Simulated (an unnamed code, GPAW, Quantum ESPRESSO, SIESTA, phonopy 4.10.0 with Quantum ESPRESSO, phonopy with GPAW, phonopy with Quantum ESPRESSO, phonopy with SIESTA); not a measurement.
**N (P6_3/mmc): bases and programs for finite displacements**

Aim: the phonons of N (P6_3/mmc) from the forces of several programs and bases.

Method: DFT LDA, plane waves, GBRV ultrasoft pseudopotentials (first level), in Quantum ESPRESSO 7.5.

## Step 1: Starting point

The structure is hexagonal, space group P6_3/mmc (No. 194). Conventional cell: a = 4.167 Å, b = 4.167 Å, c = 7.006 Å, α = 90.00°, β = 90.00°, γ = 120.00°. Nearest to N lie 1 N at 1.11 Å.

As a file:

```cif
data_structure
_symmetry_space_group_name_H-M 'P6_3/mmc'
_symmetry_Int_Tables_number 194
_cell_length_a 4.1672
_cell_length_b 4.1672
_cell_length_c 7.0060
_cell_angle_alpha 90.000
_cell_angle_beta 90.000
_cell_angle_gamma 120.000
_cell_volume 105.37
loop_
_atom_site_label
_atom_site_type_symbol
_atom_site_symmetry_multiplicity
_atom_site_Wyckoff_symbol
_atom_site_fract_x
_atom_site_fract_y
_atom_site_fract_z
_atom_site_occupancy
N1 N 4 f 0.33333 0.66667 0.32893 1
```

## Step 2: A probe with smearing

A cheap run with smearing and empty bands tells whether the crystal has a gap, which sets the smearing width and the k meshes later on.

This step: DFT LDA, scalar-relativistic, plane waves, PAW; PAW set soft_1 (unnamed code).

input.yaml

```yaml
crystal:
  lattice:
    - [4.16723281, 0.0, 0.0]
    - [-2.08361641, 3.60892948, 0.0]
    - [0.0, 0.0, 7.00600351]
  atoms:
    - { symbol: "N", position: [0.33333333, 0.66666667, 0.32893004] }
    - { symbol: "N", position: [0.33333333, 0.66666667, 0.17106996] }
    - { symbol: "N", position: [0.66666667, 0.33333333, 0.82893004] }
    - { symbol: "N", position: [0.66666667, 0.33333333, 0.67106996] }
kpoints:
  mp_grid: { grid: [6, 6, 4] }
hamiltonian:
  xc: lda
  pseudopotentials: { kind: paw, paw: { folder: soft_1 }, xc_functional: pbe }
scf:
  occupations: { method: gaussian, width: 0.1 }
output:
  forces: true
  stress: true
  eigenvalues: true
```

Run with:

```
dft run input.yaml --threads 4 --pin off --max-ram 9216MiB --backend cpu --events-out ev --progress --plain --runs-dir out
```

Numbers of over 12 decimals in the logs are rounded to 6 here.

The program printed:

```text
Engine: dft, aarch64-unknown-linux-gnu
Pseudopotentials: kind: paw
Pseudopotential: N, paw, valence charge 5, recommended cutoff 420 eV (normal), soft_1/N.paw
Functional definition: SPW92
  exchange = slater_x
  correlation = pw_c
Crystal: 4 atoms, lattice volume = 105.365 Å³
Basis set: ecut = 420 eV, 2045 PW (Γ)
Bands: 14, of which v1, the nominal top of the filled ones, is band 10 counted from 1 (9 counted from 0)
Symmetry: 24 space group operations
Space group: P63/mmc (ITA 194), of the structure as read, at distance tolerance 4.7e-5 Å
k-points: 21 of 144
Non-local potential: N, projectors of the file, l = 0: 2, l = 1: 2, l = 2: 1
PAW form: soft (Blöchl's): semilocal exchange-correlation on the pseudo side does not see the compensation charge
PAW frozen core: N, regenerated for the run's functional, and the local potential with it (the file was generated under x = pbe(κ = 0.804, μ = 0.219515), c = pbe(β = 0.066725))
[...]
E_smearing   = -0.000000  (= −TS)
  E_closure    = 0.000000  (closes the sum)
  Σ components = -1494.441428   (vs F -1494.441428, Δ=0.00e0)
--- Forces (eV/Å), atoms counted from 1 ---
  atom   1  N     -0.00000000    -0.00000000    -1.74079094
  atom   2  N      0.00000000    -0.00000000     1.74079094
  atom   3  N     -0.00000000     0.00000000    -1.74079094
  atom   4  N      0.00000000    -0.00000000     1.74079094
  max |Σ_I F_I| component: 4.70e-19 eV/Å
--- Stress (GPa, compression-positive) ---
       -0.336640       0.000000      -0.000000
       -0.000000      -0.336640      -0.000000
       -0.000000      -0.000000      -6.435375
  P = ⅓ Tr σ = -2.3696 GPa (-23.696 kbar)
--- Band table (eV; the first three rows and the last of 21) ---
  k-point 0: bands = [... 6 lower, -7.8515, -7.8515, -7.3003, -6.1592, 1.4909, 1.4909, 1.9687, 1.9687]
  k-point 1: bands = [... 6 lower, -7.8665, -7.8665, -7.0911, -6.2998, 1.5564, 1.5564, 1.8937, 1.8937]
  k-point 2: bands = [... 6 lower, -7.9024, -7.9024, -6.6654, -6.6654, 1.7203, 1.7203, 1.7203, 1.7203]
  k-point 20: bands = [... 6 lower, -8.0658, -8.0658, -6.5890, -6.5890, 1.2979, 1.2979, 1.4294, 1.4294]
[key lines of the parts left out:]
SCF converged after 7 iterations
Free energy (F): -1494.441428 eV
Fermi energy:    -2.710607 eV
```

Elapsed: 0.89 s, on 4 threads of Arm Neoverse V2, shared host; peak memory 0.31 GiB; 1.8 s of CPU time.

Worked out from the results:

```
pressure          : -2.370 GPa
gap on the k-mesh : 6.898 eV
volume per atom   : 26.34 Å³
```

A gap of 6.9 eV opens on this mesh, so the crystal is taken as an insulator; the start stands at -2.4 GPa.

## Step 3: The level's own cell, Quantum ESPRESSO LDA

A level has its own equilibrium cell, which is sought here; levels that aren't relaxed below take the first one's cell. Plane waves with GBRV ultrasoft potentials: the basis doesn't move with the atoms and converges with the cutoff.

This step: DFT LDA, plane waves, GBRV ultrasoft pseudopotentials (Quantum ESPRESSO 7.5).

relax.py

```python
import os
import numpy as np
from ase.io import read, write
from ase.calculators.espresso import Espresso, EspressoProfile
from ase.constraints import FixSymmetry
from ase.optimize import BFGS
from ase.filters import FrechetCellFilter

def calculator(label):
    return Espresso(profile=EspressoProfile(command='mpirun -n 4 pw.x -nk 4', pseudo_dir=os.path.abspath('pseudo')), directory=label,
                    pseudopotentials={'N': 'N.upf'}, kpts=(6, 6, 4),
                    input_data=dict(ecutwfc=61.0, ecutrho=366.0, occupations='smearing', smearing='gaussian', degauss=0.002, conv_thr=1e-10,
                                    mixing_beta=0.7, electron_maxstep=200, tprnfor=True, tstress=True))

atoms = read('POSCAR')
atoms.set_constraint(FixSymmetry(atoms, symprec=1e-3))
atoms.calc = calculator('relax')
opt = BFGS(FrechetCellFilter(atoms), trajectory='relax.traj')
if not opt.run(fmax=0.002, steps=80):
    raise RuntimeError('relaxation not converged')
print('cell', atoms.cell.cellpar().round(4), 'volume per atom', round(atoms.get_volume() / len(atoms), 4))
```

POSCAR

```
N 
 1.0000000000000000
     4.1672328099999998    0.0000000000000000    0.0000000000000000
    -2.0836164099999999    3.6089294800000000    0.0000000000000000
     0.0000000000000000    0.0000000000000000    7.0060035100000002
 N  
   4
Direct
  0.3333333300000000  0.6666666700000000  0.3289300400000000
  0.3333333300000000  0.6666666700000000  0.1710699600000000
  0.6666666700000000  0.3333333300000000  0.8289300400000000
  0.6666666700000000  0.3333333300000000  0.6710699600000000
```

Run with:

```
python relax.py
```

The program printed:

```text
[banners, grids, parts of the stress and lines that vanish by symmetry left out]
[clock times left out]
Step          Energy          fmax
BFGS:    0    -1095.474388        0.681738
BFGS:    1    -1095.434566        2.664202
BFGS:    2    -1095.477950        0.119395
BFGS:    3    -1095.478198        0.102136
[...]
BFGS:   20    -1095.537127        0.008681
BFGS:   21    -1095.537158        0.000267
cell [  3.5028   3.5028   6.8095  90.      90.     120.    ] volume per atom 18.0894
```

Relaxation path:

```
step  energy less that of the first step (eV)  largest force (eV/Å)  volume (Å³)
   1                                   0.0000                0.6817       105.37
   2                                   0.0398                2.6688       105.14
   3                                  -0.0036                0.0202       105.23
   4                                  -0.0038                0.0110       105.14
   5                                  -0.0104                0.6657       101.68
   6                                  -0.0183                1.2534        96.09
   7                                  -0.0284                1.7390        87.55
   8                                  -0.0410                1.3194        83.61
   9                                  -0.0532                0.0013        81.40
  10                                  -0.0526                0.0379        79.65
  11                                  -0.0528                0.0035        79.98
  12                                  -0.0528                0.0078        79.98
  13                                  -0.0530                0.1076        80.00
  14                                  -0.0535                0.2114        79.83
  15                                  -0.0551                0.4513        78.91
  16                                  -0.0592                0.5954        76.70
  17                                  -0.0605                0.3176        74.40
  18                                  -0.0612                0.5117        74.64
  19                                  -0.0618                0.4572        74.25
  20                                  -0.0627                0.0387        72.39
  21                                  -0.0627                0.0089        72.29
  22                                  -0.0628                0.0003        72.36
```

```
     cell as run  before  after   change
           a (Å)   4.167  3.503  -15.9 %
           b (Å)   4.167  3.503  -15.9 %
           c (Å)   7.006  6.809   -2.8 %
volume (Å³/atom)   26.34  18.09  -31.3 %
```

The atoms that moved most (Å, as changes of fractional coordinates times the final cell):

```
atom     dx     dy      dz  length
  N1  0.000  0.000   0.013   0.013
  N2  0.000  0.000  -0.013   0.013
  N4  0.000  0.000  -0.013   0.013
  N3  0.000  0.000   0.013   0.013
```

The relaxed structure:

```
N
1.0
     3.50283    0.00000    0.00000
    -1.75142    3.03354    0.00000
     0.00000    0.00000    6.80949
N
4
Cartesian
  0.0000 2.0224 2.2531
  0.0000 2.0224 1.1516
  1.7514 1.0112 5.6579
  1.7514 1.0112 4.5564
```

Numbers from this step:

```yaml
volume_per_atom: 18.09 Å³
```

The cutoff is raised for this step, since the stress converges more slowly than the forces and a low one would shrink the cell.

## Step 4: Forces on displaced supercells, Quantum ESPRESSO LDA (own cell)

Moving one atom of a 2×2×2 supercell by 0.01 Å and reading all forces gives a row of force constants; symmetry keeps the number of cells small.

forces.py

```python
import os
import numpy as np
from ase.io import read, write
from ase.calculators.espresso import Espresso, EspressoProfile
from glob import glob

def calculator(label):
    return Espresso(profile=EspressoProfile(command='mpirun -n 4 pw.x -nk 4', pseudo_dir=os.path.abspath('pseudo')), directory=label,
                    pseudopotentials={'N': 'N.upf'}, kpts=(3, 3, 2),
                    input_data=dict(ecutwfc=45.0, ecutrho=270.0, occupations='smearing', smearing='gaussian', degauss=0.002, conv_thr=1e-10,
                                    mixing_beta=0.7, electron_maxstep=200, tprnfor=True, tstress=False))

forces = []
for name in sorted(glob('POSCAR-*')):
    atoms = read(name, format='vasp')
    atoms.calc = calculator(name.replace('POSCAR', 'disp'))
    forces.append(atoms.get_forces())
    print(name, 'energy', round(atoms.get_potential_energy(), 6), 'eV  largest force', round(float(abs(forces[-1]).max()), 5), 'eV/A', flush=True)
np.save('forces.npy', np.array(forces))
```

POSCAR

```
N 
 1.0000000000000000
     3.5028305010675518    0.0000000000000000    0.0000000000000000
    -1.7514152255337760    3.0335402135092311    0.0000000000000000
     0.0000000000000000    0.0000000000000000    6.8094941999999978
 N  
   4
Direct
  0.3333333333333333  0.6666666666666666  0.3308793000000000
  0.3333333333333333  0.6666666666666666  0.1691207000000000
  0.6666666666666666  0.3333333333333333  0.8308793000000000
  0.6666666666666666  0.3333333333333333  0.6691207000000000
```

displace.py

```python
import phonopy
from phonopy.interface.calculator import read_crystal_structure, write_supercells_with_displacements

cell, info = read_crystal_structure('POSCAR', interface_mode='vasp')
ph = phonopy.Phonopy(cell, supercell_matrix=[2, 2, 2], primitive_matrix='P')
ph.generate_displacements(distance=0.01)
write_supercells_with_displacements('vasp', ph.supercell, ph.supercells_with_displacements)
ph.save('phonopy_disp.yaml')
print(len(ph.supercells_with_displacements), 'displaced supercells of', len(ph.supercell), 'atoms')
```

Run with:

```
python displace.py
python forces.py
```

The program printed:

```text
POSCAR-001 energy -8764.055904 eV  largest force 1.27678 eV/A
POSCAR-002 energy -8764.055428 eV  largest force 1.38721 eV/A
```

The largest force components lie between 1.3 and 1.4 eV/Å. The forces are taken at 45 Ry, well under the cutoff of the relaxation, so they carry a larger basis error.

## Step 5: Force constants by phonopy, Quantum ESPRESSO LDA (own cell)

Forces over shifts give the constants, symmetry fills in the rest, and the drift of the forces is removed so that the acoustic modes vanish at Γ. Only wavevectors that fit the supercell are exact.

phonons.py

```python
import numpy as np
import phonopy

ph = phonopy.load('phonopy_disp.yaml', produce_fc=False, is_nac=False)
f = np.load('forces.npy')
ph.forces = f - f.mean(axis=1, keepdims=True)
ph.produce_force_constants()
ph.symmetrize_force_constants()
ph.run_mesh([2, 2, 2], is_gamma_center=True)
for q, w, x in zip(ph.mesh.qpoints, ph.mesh.weights, ph.mesh.frequencies):
    print('q', np.round(q, 4), 'weight', w, 'THz', np.round(x, 3))
ph.run_mesh([15, 15, 15], is_gamma_center=True)
ph.run_thermal_properties(temperatures=[100, 300], cutoff_frequency=0.05)
for t, F, S, C in zip(*ph.thermal_properties.thermal_properties):
    print(f'T {t:.0f} K  F {F:.3f} kJ/mol  S {S:.3f} J/K/mol  Cv {C:.3f} J/K/mol')
```

Run with:

```
python phonons.py
```

The program printed:

```text
q [0. 0. 0.] weight 1 THz [-2.581 -2.581 -0.     0.     0.     2.533  2.533  2.927  3.004  3.004
 72.291 72.349]
q [-0.5  0.   0. ] weight 3 THz [-3.155 -2.842 -1.464  0.887  2.36   2.81   2.827  2.871  3.212  3.321
 72.254 72.259]
q [ 0.   0.  -0.5] weight 1 THz [-1.66  -1.66  -1.66  -1.66   2.083  2.083  2.688  2.688  2.688  2.688
 72.32  72.32 ]
q [-0.5  0.  -0.5] weight 3 THz [-1.918 -1.918 -0.617 -0.617  1.591  1.591  2.952  2.952  3.152  3.152
 72.256 72.256]
T 100 K  F 29.551 kJ/mol  S 55.800 J/K/mol  Cv 49.423 J/K/mol
T 300 K  F 11.590 kJ/mol  S 114.256 J/K/mol  Cv 55.197 J/K/mol
```

Worked out from the results:

```yaml
share_of_modes_beyond_3i_cm_minus1_on_the_dense_interpolated_mesh: 0.2708
lowest_frequency_on_the_path: -114.7 cm⁻¹
highest_optical_zone_centre_mode_no_lo_to_term: 2413 cm⁻¹
lowest_optical_zone_centre_mode: -86.1 cm⁻¹
lowest_mode_on_the_q_mesh_acoustic_ones_at_the_zone_centre_apart: -105.2 cm⁻¹
```

No LO-TO term; unit eigenvectors of the mass-weighted matrix. Modes at Γ (negative means imaginary):

```
mode  frequency (cm⁻¹)
   1             -86.1
   2             -86.1
   3               0.0
   4               0.0
   5               0.0
   6              84.5
   7              84.5
   8              97.6
   9             100.2
  10             100.2
  11            2411.4
  12            2413.3
```

Displacements in mode 2 (-86.1 cm⁻¹), the largest set to 1:
```
N1   0.44  1.00  0.00
N2  -0.44 -1.00  0.00
N3  -0.44 -1.00  0.00
N4   0.44  1.00  0.00
```

Displacements in mode 12 (2413.3 cm⁻¹), the largest set to 1:
```
N1   0.00  0.00  1.00
N2   0.00  0.00 -1.00
N3   0.00  0.00 -1.00
N4   0.00  0.00  1.00
```

Frequencies (cm⁻¹) at each irreducible wavevector; negative means imaginary. Frequencies by wavevector:

```
q (fractions)  star  mode 1  mode 2  mode 3  mode 4  mode 10  mode 11  mode 12
        0 0 0     1   -86.1   -86.1       0       0    100.2     2411     2413
     -0.5 0 0     3  -105.2  -94.78  -48.83   29.57    110.8     2410     2410
     0 0 -0.5     1  -55.36  -55.36  -55.36  -55.36    89.66     2412     2412
  -0.5 0 -0.5     3  -63.99  -63.99  -20.58  -20.58    105.1     2410     2410
```

Phonopy, no LO-TO term. Phonon branches along the path, in cm⁻¹:

```
    point  branch 1  branch 2  branch 3  branch 4  branch 9  branch 10  branch 11  branch 12
        Γ       -86       -86         0         0       100        100       2411       2413
  halfway       -97       -90       -36        21       104        106       2411       2412
        M      -105       -95       -49        30       107        111       2410       2410
  halfway      -111       -85       -56        41       102        115       2410       2410
        K      -115       -71       -71        50       104        117       2410       2410
  halfway      -101       -88       -41        29       101        109       2410       2412
        Γ       -86       -86         0         0       100        100       2411       2413
  halfway       -78       -78       -27       -27        96         96       2412       2413
        A       -55       -55       -55       -55        90         90       2412       2412
  halfway       -60       -60       -42       -42        98         98       2411       2411
        L       -64       -64       -21       -21       105        105       2410       2410
  halfway       -63       -63        -9        -9       106        106       2410       2410
        H       -62       -62        31        31       107        107       2410       2410
  halfway       -60       -60       -39       -39       100        100       2411       2411
        A       -55       -55       -55       -55        90         90       2412       2412
jump to L       -64       -64       -21       -21       105        105       2410       2410
  halfway       -94       -80       -29       -17       106        106       2410       2410
        M      -105       -95       -49        30       107        111       2410       2410
jump to H       -62       -62        31        31       107        107       2410       2410
  halfway      -101       -57       -57        33       104        113       2410       2410
        K      -115       -71       -71        50       104        117       2410       2410
```

The thermal lines of the log leave the imaginary modes out and are not taken as results.

The lowest mode on the 2×2×2 mesh, acoustic ones at Γ apart, is imaginary, 105i cm⁻¹.

(Part 1 of 3 ends here.)

[Host names and launcher messages were left out of these logs when they were recorded.]

[Logs are printed without paths, hosts, clocks, repeated set-up lines and the standing remarks that a program may print on its own settings, such as how far it seeks lower states.]

[Hosts, paths, dates, database ids (printed as entryN), source tags and the programs' standing remarks are cut or masked in the printed files.]
